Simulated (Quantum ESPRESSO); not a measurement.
# RbBr (Fm-3m): phonons by level of theory, part 2 of 4

Aim: how far do the phonons of RbBr (Fm-3m) hang on the functional and the potentials?

Quantum ESPRESSO 7.5; DFT LDA, scalar-relativistic, plane waves, PseudoDojo norm-conserving pseudopotentials.

So far. Step 2 (A probe with smearing): A gap of 3.9 eV opens on this mesh, so the crystal is taken as an insulator; the start stands at -1.3 GPa. Step 4 (Ground state): The cell stands at -0.038 GPa, close enough for phonons.

The database entry behind the starting cell differs from later determinations by our own check (about 0.5 % short), so it need not match the best structure at ambient conditions.

## (5) Linear response at Γ

At q = 0 one unit cell holds all displacements; symmetry groups them into irreducible representations that are solved one by one. The response to a field gives ε∞ and the Born charges, which polar modes need.

Contents of ph.in:

```
phonons
 &inputph
    prefix='x',
    outdir='./tmp',
    fildyn='g.dyn',
    tr2_ph=1.0d-18,
    epsil=.true.,
 /
0.000000000000 0.000000000000 0.000000000000
```

Started as:

```bash
$ OMP_NUM_THREADS=1 mpirun -n 4 ph.x -nk 4 -in ph.in > ph.out
```

What it wrote:

```text
[banners, grids, parts of the stress and lines that vanish by symmetry left out]
[banner, memory and clock lines left out]
Program PHONON v.7.5

     ./tmp/x.save/

     IMPORTANT: XC functional enforced from input :
     Exchange-correlation= PW
                           (   1   4   0   0   0   0   0)
     Any further DFT definition will be discarded
     Please, verify this is what you really want

     G-vector sticks info

     Reading collected, re-writing distributed wavefunctions in ./tmp/

     Number and degeneracy of irreps per q-point
       N         xq(1)         xq(2)         xq(3)   N irreps
       1   0.000000000   0.000000000   0.000000000       2
        3   3

     Calculation of q =    0.0000000   0.0000000   0.0000000

     phonons

     bravais-lattice index     =            0
     lattice parameter (alat)  =       8.9085  a.u.
     unit-cell volume          =     499.9217 (a.u.)^3
     number of atoms/cell      =            2
     number of atomic types    =            2
     kinetic-energy cut-off    =      44.0000  Ry
     charge density cut-off    =     176.0000  Ry
     convergence threshold     =      1.0E-18
     beta                      =       0.7000
     number of iterations used =            4
     Exchange-correlation= PW
                           (   1   4   0   0   0   0   0)

     celldm(1)=    8.90852  celldm(2)=    0.00000  celldm(3)=    0.00000
     celldm(4)=    0.00000  celldm(5)=    0.00000  celldm(6)=    0.00000

     crystal axes: (cart. coord. in units of alat)
               a(1) = (  0.0000  0.7071  0.7071 )
               a(2) = (  0.7071  0.0000  0.7071 )
               a(3) = (  0.7071  0.7071  0.0000 )

     reciprocal axes: (cart. coord. in units 2 pi/alat)
               b(1) = ( -0.7071  0.7071  0.7071 )
               b(2) = (  0.7071 -0.7071  0.7071 )
               b(3) = (  0.7071  0.7071 -0.7071 )

     Atoms inside the unit cell:

     Cartesian axes

     site n.  atom      mass           positions (alat units)
        1  Rb     85.4678   tau(    1) = (    0.00000    0.00000    0.00000  )
        2  Br     79.9040   tau(    2) = (    0.70711    0.70711    0.70711  )

     Computing dynamical matrix for
                    q = (   0.0000000   0.0000000   0.0000000 )

     49 Sym.Ops. (with q -> -q+G )

     G cutoff =  353.8052  (  19747 G-vectors)     FFT grid: ( 40, 40, 40)
     number of k points=    16
                       cart. coord. in units 2pi/alat
        k(    1) = (   0.0000000   0.0000000   0.0000000), wk =   0.0092593
        k(    2) = (   0.1178511   0.1178511  -0.1178511), wk =   0.0740741
        k(    3) = (   0.2357023   0.2357023  -0.2357023), wk =   0.0740741
        [... further k-points left out ...]

     PseudoPot. # 1 for Rb read from file:
     ./pseudo/Rb.upf
     Pseudo is Norm-conserving + core correction, Zval =  9.0
     Using radial grid of 2226 points,  6 beta functions with:
                l(1) =   0
                l(2) =   0
                l(3) =   1
                l(4) =   1
                l(5) =   2
                l(6) =   2

     PseudoPot. # 2 for Br read from file:
     ./pseudo/Br.upf
     Pseudo is Norm-conserving + core correction, Zval =  7.0
     Using radial grid of 1084 points,  6 beta functions with:
                l(1) =   0
                l(2) =   0
                l(3) =   1
                l(4) =   1
                l(5) =   2
                l(6) =   2

     Mode symmetry, O_h (m-3m)  point group:

     Electric field:
     Dielectric constant
     Born effective charges as d Force / d E

     Atomic displacements:
     There are    2 irreducible representations

     Representation     1      3 modes -  To be done

     Representation     2      3 modes -  To be done

     Alpha used in Ewald sum =   1.7000

     Electric Fields Calculation

      iter #   1   av.it.:   5.9
      thresh= 1.000E-02 alpha_mix =  0.700 |ddv_scf|^2 =  1.731E-07

      iter #   2   av.it.:  10.7
      thresh= 4.161E-05 alpha_mix =  0.700 |ddv_scf|^2 =  1.585E-08

      iter #   3   av.it.:  10.6
      thresh= 1.259E-05 alpha_mix =  0.700 |ddv_scf|^2 =  1.605E-10

      iter #   4   av.it.:  10.8
      thresh= 1.267E-06 alpha_mix =  0.700 |ddv_scf|^2 =  1.828E-11

      iter #   5   av.it.:  10.3
      thresh= 4.275E-07 alpha_mix =  0.700 |ddv_scf|^2 =  2.856E-13

      iter #   6   av.it.:  10.3
      thresh= 5.344E-08 alpha_mix =  0.700 |ddv_scf|^2 =  3.809E-16

      iter #   7   av.it.:  10.5
      thresh= 1.952E-09 alpha_mix =  0.700 |ddv_scf|^2 =  1.682E-17

      iter #   8   av.it.:  10.6
      thresh= 4.102E-10 alpha_mix =  0.700 |ddv_scf|^2 =  8.556E-20

     End of electric fields calculation

          Dielectric constant in cartesian axis

          (       2.735011783      -0.000000000      -0.000000000 )
          (      -0.000000000       2.735011783      -0.000000000 )
          (      -0.000000000      -0.000000000       2.735011783 )

          Effective charges (d Force / dE) in cartesian axis without acoustic sum rule applied (asr)

           atom    1  Rb    Mean Z*:        1.14168
      Ex  (        1.14168       -0.00000       -0.00000 )
      Ey  (        0.00000        1.14168       -0.00000 )
      Ez  (       -0.00000       -0.00000        1.14168 )
           atom    2  Br    Mean Z*:       -1.14351
      Ex  (       -1.14351        0.00000        0.00000 )
      Ey  (        0.00000       -1.14351       -0.00000 )
      Ez  (        0.00000       -0.00000       -1.14351 )

          Effective charges Sum: Mean:       -0.00182
             -0.00182        0.00000       -0.00000
             -0.00000       -0.00182       -0.00000
             -0.00000       -0.00000       -0.00182

          Effective charges (d Force / dE) in cartesian axis with asr applied:
           atom    1  Rb    Mean Z*:        1.14259
      E*x (        1.14259       -0.00000       -0.00000 )
      E*y (       -0.00000        1.14259       -0.00000 )
      E*z (       -0.00000       -0.00000        1.14259 )
           atom    2  Br    Mean Z*:       -1.14259
      E*x (       -1.14259        0.00000        0.00000 )
      E*y (        0.00000       -1.14259        0.00000 )
      E*z (        0.00000        0.00000       -1.14259 )

     Representation #   1 modes #   1   2   3

     Self-consistent Calculation

      iter #   1   av.it.:   5.8
      thresh= 1.000E-02 alpha_mix =  0.700 |ddv_scf|^2 =  1.860E-07

      iter #   2   av.it.:  10.8
      thresh= 4.313E-05 alpha_mix =  0.700 |ddv_scf|^2 =  2.390E-08

      iter #   3   av.it.:  10.6
      thresh= 1.546E-05 alpha_mix =  0.700 |ddv_scf|^2 =  2.123E-10

      iter #   4   av.it.:  10.9
      thresh= 1.457E-06 alpha_mix =  0.700 |ddv_scf|^2 =  6.834E-12

      iter #   5   av.it.:  10.8
      thresh= 2.614E-07 alpha_mix =  0.700 |ddv_scf|^2 =  1.444E-13

      iter #   6   av.it.:  10.7
      thresh= 3.800E-08 alpha_mix =  0.700 |ddv_scf|^2 =  3.165E-16

[...]
End of self-consistent calculation

     Convergence has been achieved

     Representation #   2 modes #   4   5   6

     Self-consistent Calculation

[...]
iter #   2   av.it.:  10.9
      thresh= 6.163E-05 alpha_mix =  0.700 |ddv_scf|^2 =  4.690E-08

      iter #   3   av.it.:  10.9
      thresh= 2.166E-05 alpha_mix =  0.700 |ddv_scf|^2 =  4.496E-10

      iter #   4   av.it.:  11.0
      thresh= 2.120E-06 alpha_mix =  0.700 |ddv_scf|^2 =  1.493E-11

      iter #   5   av.it.:  11.1
      thresh= 3.864E-07 alpha_mix =  0.700 |ddv_scf|^2 =  2.046E-13

      iter #   6   av.it.:  10.8
      thresh= 4.523E-08 alpha_mix =  0.700 |ddv_scf|^2 =  5.107E-16

      iter #   7   av.it.:  10.7
      thresh= 2.260E-09 alpha_mix =  0.700 |ddv_scf|^2 =  2.022E-17

      iter #   8   av.it.:  11.1
      thresh= 4.497E-10 alpha_mix =  0.700 |ddv_scf|^2 =  6.320E-20

     End of self-consistent calculation

     Convergence has been achieved

     Number of q in the star =    1
     List of q in the star:
          1   0.000000000   0.000000000   0.000000000

          Dielectric constant in cartesian axis

          (       2.735011783      -0.000000000      -0.000000000 )
          (      -0.000000000       2.735011783      -0.000000000 )
          (      -0.000000000      -0.000000000       2.735011783 )

          Effective charges (d Force / dE) in cartesian axis without acoustic sum rule applied (asr)

           atom    1  Rb    Mean Z*:        1.14168
      Ex  (        1.14168       -0.00000       -0.00000 )
      Ey  (        0.00000        1.14168       -0.00000 )
      Ez  (       -0.00000       -0.00000        1.14168 )
           atom    2  Br    Mean Z*:       -1.14351
      Ex  (       -1.14351        0.00000        0.00000 )
      Ey  (        0.00000       -1.14351       -0.00000 )
      Ez  (        0.00000       -0.00000       -1.14351 )

          Effective charges Sum: Mean:       -0.00182
             -0.00182        0.00000       -0.00000
             -0.00000       -0.00182       -0.00000
             -0.00000       -0.00000       -0.00182

          Effective charges (d Force / dE) in cartesian axis with asr applied:
           atom    1  Rb    Mean Z*:        1.14259
      E*x (        1.14259       -0.00000       -0.00000 )
      E*y (       -0.00000        1.14259       -0.00000 )
      E*z (       -0.00000       -0.00000        1.14259 )
           atom    2  Br    Mean Z*:       -1.14259
      E*x (       -1.14259        0.00000        0.00000 )
      E*y (        0.00000       -1.14259        0.00000 )
      E*z (        0.00000        0.00000       -1.14259 )

     Diagonalizing the dynamical matrix

     q = (    0.000000000   0.000000000   0.000000000 )

 **************************************************************************
     freq (    1) =      -0.010907 [THz] =      -0.363831 [cm-1]
     freq (    2) =      -0.010907 [THz] =      -0.363831 [cm-1]
     freq (    3) =      -0.010907 [THz] =      -0.363831 [cm-1]
     freq (    4) =       2.983772 [THz] =      99.527915 [cm-1]
     freq (    5) =       2.983772 [THz] =      99.527915 [cm-1]
     freq (    6) =       2.983772 [THz] =      99.527915 [cm-1]
 **************************************************************************

     Mode symmetry, O_h (m-3m)  point group:

     freq (   1-   3) =         -0.4  [cm-1]   --> T_1u G_15  G_4- I
     freq (   4-   6) =         99.5  [cm-1]   --> T_1u G_15  G_4- I
```

Elapsed: 57 s, on 4 MPI ranks of Intel Xeon at 2.70GHz, shared host; 3.8 min of CPU time.

Numbers from this step:

```yaml
miss_of_the_charge_sum_rule: 0.001830 e
largest_acoustic_frequency_at_the_zone_centre_before_the_sum_rule: -0.36 cm⁻¹
highest_optical_zone_centre_mode_no_lo_to_term: 99.53 cm⁻¹
lowest_optical_zone_centre_mode: 99.53 cm⁻¹
mean_high_frequency_dielectric_constant: 2.735
largest_born_charge_in_size_third_of_the_trace: 1.143 e
```

Born charge (rows field, columns displacement), before the sum rule (e), principal values of the symmetric part by kind of site:

| atom | atoms with these values | low | middle | high | mean |
| --- | --- | --- | --- | --- | --- |
| Rb1 | 1 | 1.14 | 1.14 | 1.14 | 1.14 |
| Br2 | 1 | -1.14 | -1.14 | -1.14 | -1.14 |

In full for Br2:

```
-1.14  0.00  0.00
 0.00 -1.14  0.00
 0.00  0.00 -1.14
```

High-frequency dielectric tensor:

```
2.73 0.00 0.00
0.00 2.73 0.00
0.00 0.00 2.73
```

The acoustic modes at Γ come out as far as 0.4 cm⁻¹ from zero, where they should vanish, a small numerical error; the Born charges miss their sum rule by 0.0018 e, which is good.

## (6) Modes with the sum rule

A rigid shift of the crystal must cost nothing, but grids and finite bases break this; the acoustic sum rule is imposed before the matrix is diagonalised again. With Born charges the intensities follow, and the static dielectric tensor.

Contents of dynmat.in:

```
 &input
    fildyn='g.dyn',
    asr='simple',
    fileig='dynmat.eig',
    lperm=.true.,
 /
```

Started as:

```bash
$ dynmat.x -in dynmat.in > dynmat.out
```

What it wrote:

```text
[banner, memory and clock lines left out]
Program DYNMAT v.7.5

     Reading Dynamical Matrix from file g.dyn
     ...Force constants read
     ...epsilon and Z* read
     A direction for q was not specified:TO-LO splitting will be absent

     Polarizability (A^3 units)
     multiply by 0.633578 for Clausius-Mossotti correction
        10.228170   -0.000000   -0.000000
        -0.000000   10.228170   -0.000000
        -0.000000   -0.000000   10.228170

     IR activities are in (D/A)^2/amu units

# mode   [cm-1]    [THz]      IR
    1      0.00    0.0000    0.0000
    2      0.00    0.0000    0.0000
    3      0.00    0.0000    0.0000
    4     99.53    2.9838    0.7294
    5     99.53    2.9838    0.7294
    6     99.53    2.9838    0.7294

Electronic dielectric permittivity tensor (relative, adimensional)
         2.735012   -0.000000   -0.000000
        -0.000000    2.735012   -0.000000
        -0.000000   -0.000000    2.735012

 ... with zone-center polar mode contributions
         4.854820    0.000000    0.000000
         0.000000    4.854820    0.000000
         0.000000    0.000000    4.854820
```

Elapsed: 0.73 s, on 1 thread.

This step gave:

- mean static dielectric constant: 4.855

Unit eigenvectors of the mass-weighted matrix after the sum rule; no LO-TO term. Modes at Γ, with each element's share of the kinetic energy:

| mode | frequency (cm⁻¹) | symmetry | Rb % | Br % |
| --- | --- | --- | --- | --- |
| 1 | 0.0 | acoustic | 52 | 48 |
| 2 | 0.0 | acoustic | 52 | 48 |
| 3 | 0.0 | acoustic | 52 | 48 |
| 4 | 99.5 | T1u | 48 | 52 |
| 5 | 99.5 | T1u | 48 | 52 |
| 6 | 99.5 | T1u | 48 | 52 |

Displacements in mode 4 (99.5 cm⁻¹), the largest set to 1:
```
Rb1  0.00 -0.93  0.00
Br2  0.00  1.00  0.00
```

Degenerate modes summed, no LO-TO term. Lines of the infrared spectrum (strongest = 100):

| position (cm⁻¹) | lines merged | label | IR intensity, relative |
| --- | --- | --- | --- |
| 100 | 3 | T1u | 100 |

Static dielectric tensor (ions relaxed, fixed cell):

```
4.85 0.00 0.00
0.00 4.85 0.00
0.00 0.00 4.85
```

The rule moves no optical mode by more than 0.1 cm⁻¹.

## (7) The LO-TO splitting (1 0 0)

A longitudinal polar mode sets up a macroscopic field that stiffens it; the term hangs on the direction from which q goes to zero.

Contents of dynmat.in:

```
 &input
    fildyn='g.dyn',
    asr='simple',
    fileig='dynmat.eig',
    q(1)=1.0,
    q(2)=0.0,
    q(3)=0.0,
 /
```

Started as:

```bash
$ dynmat.x -in dynmat.in > dynmat.out
```

What it wrote:

```text
[banner, memory and clock lines left out]
Program DYNMAT v.7.5

     Reading Dynamical Matrix from file g.dyn
     ...Force constants read
     ...epsilon and Z* read

     Polarizability (A^3 units)
     multiply by 0.633578 for Clausius-Mossotti correction
        10.228170   -0.000000   -0.000000
        -0.000000   10.228170   -0.000000
        -0.000000   -0.000000   10.228170

     IR activities are in (D/A)^2/amu units

# mode   [cm-1]    [THz]      IR
    1      0.00    0.0000    0.0000
    2      0.00    0.0000    0.0000
    3      0.00    0.0000    0.0000
    4     99.53    2.9838    0.7294
    5     99.53    2.9838    0.7294
    6    132.60    3.9753    0.7294
```

Wall time 0.72 s (1 thread).

Numbers from this step:

```
highest mode moved by the LO-TO term : 132.6 cm⁻¹
```

Zone-centre frequencies as printed; negative means imaginary. Modes:

| mode | frequency (cm⁻¹) |
| --- | --- |
| 1 | 0 |
| 2 | 0 |
| 3 | 0 |
| 4 | 99.53 |
| 5 | 99.53 |
| 6 | 132.6 |

The field moves one mode, from 100 to 133 cm⁻¹; the others stay.

## (8) Relaxing the cell and atoms, PBE, PseudoDojo NC

Each level has its own equilibrium cell, and frequencies belong to that cell.

The potential files change with the level, under the same file names as before.

This step: DFT PBE, scalar-relativistic, plane waves, PseudoDojo norm-conserving pseudopotentials (Quantum ESPRESSO 7.5).

Contents of relax.in:

```
 &control
    calculation='vc-relax',
    prefix='x',
    outdir='./tmp',
    pseudo_dir='./pseudo',
    tprnfor=.true.,
    tstress=.true.,
    forc_conv_thr=2.0d-05,
    etot_conv_thr=1.0d-07,
    nstep=40,
 /
 &system
    ibrav=0,
    nat=2,
    ntyp=2,
    ecutwfc=55,
    occupations='fixed',
    nbnd=10,
 /
 &electrons
    conv_thr=1.0d-11,
    mixing_beta=0.7,
    electron_maxstep=100,
 /
 &ions
 /
 &cell
    press_conv_thr=0.2,
 /
ATOMIC_SPECIES
 Rb     85.4678  Rb.upf
 Br     79.9040  Br.upf
CELL_PARAMETERS angstrom
     0.000000000    3.333433427    3.333433427
     3.333433427    0.000000000    3.333433427
     3.333433427    3.333433427    0.000000000
ATOMIC_POSITIONS crystal
 Rb     0.000000000   0.000000000   0.000000000
 Br     0.500000000   0.500000000   0.500000000
K_POINTS automatic
 6 6 6 0 0 0
```

Started as:

```bash
$ OMP_NUM_THREADS=1 mpirun -n 4 pw.x -nk 4 -in relax.in > relax.out
```

What it wrote:

```text
[banners, grids, parts of the stress and lines that vanish by symmetry left out]
[banner, memory and clock lines left out]
Program PWSCF v.7.5

[...]
kinetic-energy cutoff     =      55.0000  Ry
     charge density cutoff     =     220.0000  Ry
     scf convergence threshold =      1.0E-11
[...]
energy convergence thresh.=      1.0E-07
     force convergence thresh. =      2.0E-05
     press convergence thresh. =      2.0E-01
     Exchange-correlation= PBE
                           (   1   4   3   4   0   0   0)
[...]
48 Sym. Ops., with inversion, found
[...]
number of k points=    16
[...]
End of self-consistent calculation
[...]
highest occupied, lowest unoccupied level (ev):     1.8658    6.4536
!    total energy              =     -85.72755533 Ry
[...]
convergence has been achieved in  10 iterations
[...]
charge density cutoff     =     220.0000  Ry
     scf convergence threshold =      1.0E-13
[...]
press convergence thresh. =      2.0E-01
     Exchange-correlation= PBE
                           (   1   4   3   4   0   0   0)
[...]
48 Sym. Ops., with inversion, found
[...]
number of k points=    16
[...]
c_bands:  1 eigenvalues not converged
     c_bands:  1 eigenvalues not converged
[...]
End of self-consistent calculation
[...]
highest occupied, lowest unoccupied level (ev):     0.8149    5.0090
!    total energy              =     -85.73395520 Ry
[...]
convergence has been achieved in  11 iterations
[...]
atom    1 type  1   force =     0.00000000    0.00000000   -0.00000000
     atom    2 type  2   force =    -0.00000000   -0.00000000    0.00000000
     Total force =     0.000000     Total SCF correction =     0.000000
[...]
total   stress  (Ry/bohr**3)                   (kbar)     P=        0.00
[...]
XML data file, charge density, pseudopotentials, collected wavefunctions
```

It took 38 s on 4 MPI ranks; 2.5 min of CPU time.

Relaxation path:

| step | energy less that of the first step (eV) | largest force (eV/Å) | pressure (GPa) | volume (Å³) |
| --- | --- | --- | --- | --- |
| 1 | 0.0000 | 0.0000 | 2.65 | 74.08 |
| 2 | -0.0156 | 0.0000 | 2.34 | 75.09 |
| 3 | -0.0308 | 0.0000 | 2.01 | 76.20 |
| 4 | -0.0497 | 0.0000 | 1.57 | 77.90 |
| 5 | -0.0702 | 0.0000 | 0.99 | 80.49 |
| 6 | -0.0854 | 0.0000 | 0.27 | 84.48 |
| 7 | -0.0869 | 0.0000 | 0.03 | 86.07 |
| 8 | -0.0869 | 0.0000 | 0.00 | 86.29 |
| 9 | -0.0869 | 0.0000 | 0.00 | 86.30 |
| 10 | -0.0871 | 0.0000 | 0.00 | 86.30 |

| conventional cell, symmetrised | before | after | change |
| --- | --- | --- | --- |
| a (Å) | 6.667 | 7.015 | +5.2 % |
| b (Å) | 6.667 | 7.015 | +5.2 % |
| c (Å) | 6.667 | 7.015 | +5.2 % |
| volume (Å³/atom) | 37.04 | 43.15 | +16.5 % |

Final coordinates:

```
CELL_PARAMETERS angstrom
0.00000 3.50748 3.50748
3.50748 0.00000 3.50748
3.50748 3.50748 0.00000
ATOMIC_POSITIONS crystal
Rb 0.00000 0.00000 0.00000
Br 0.50000 0.50000 0.50000
```

Numbers from this step:

```
volume per atom   : 43.15 Å³
pressure          : 0 GPa
gap on the k-mesh : 4.194 eV
```

The volume changes by +16.5 % from the cell with which this run began.

[end of part 2 of 4]

[Host names and launcher messages were left out of these logs when they were recorded.]

[Logs are printed without paths, hosts, clocks, repeated set-up lines and the standing remarks that a program may print on its own settings, such as how far it seeks lower states.]

[Hosts, paths, dates, database ids (printed as entryN), source tags and the programs' standing remarks are cut or masked in the printed files.]
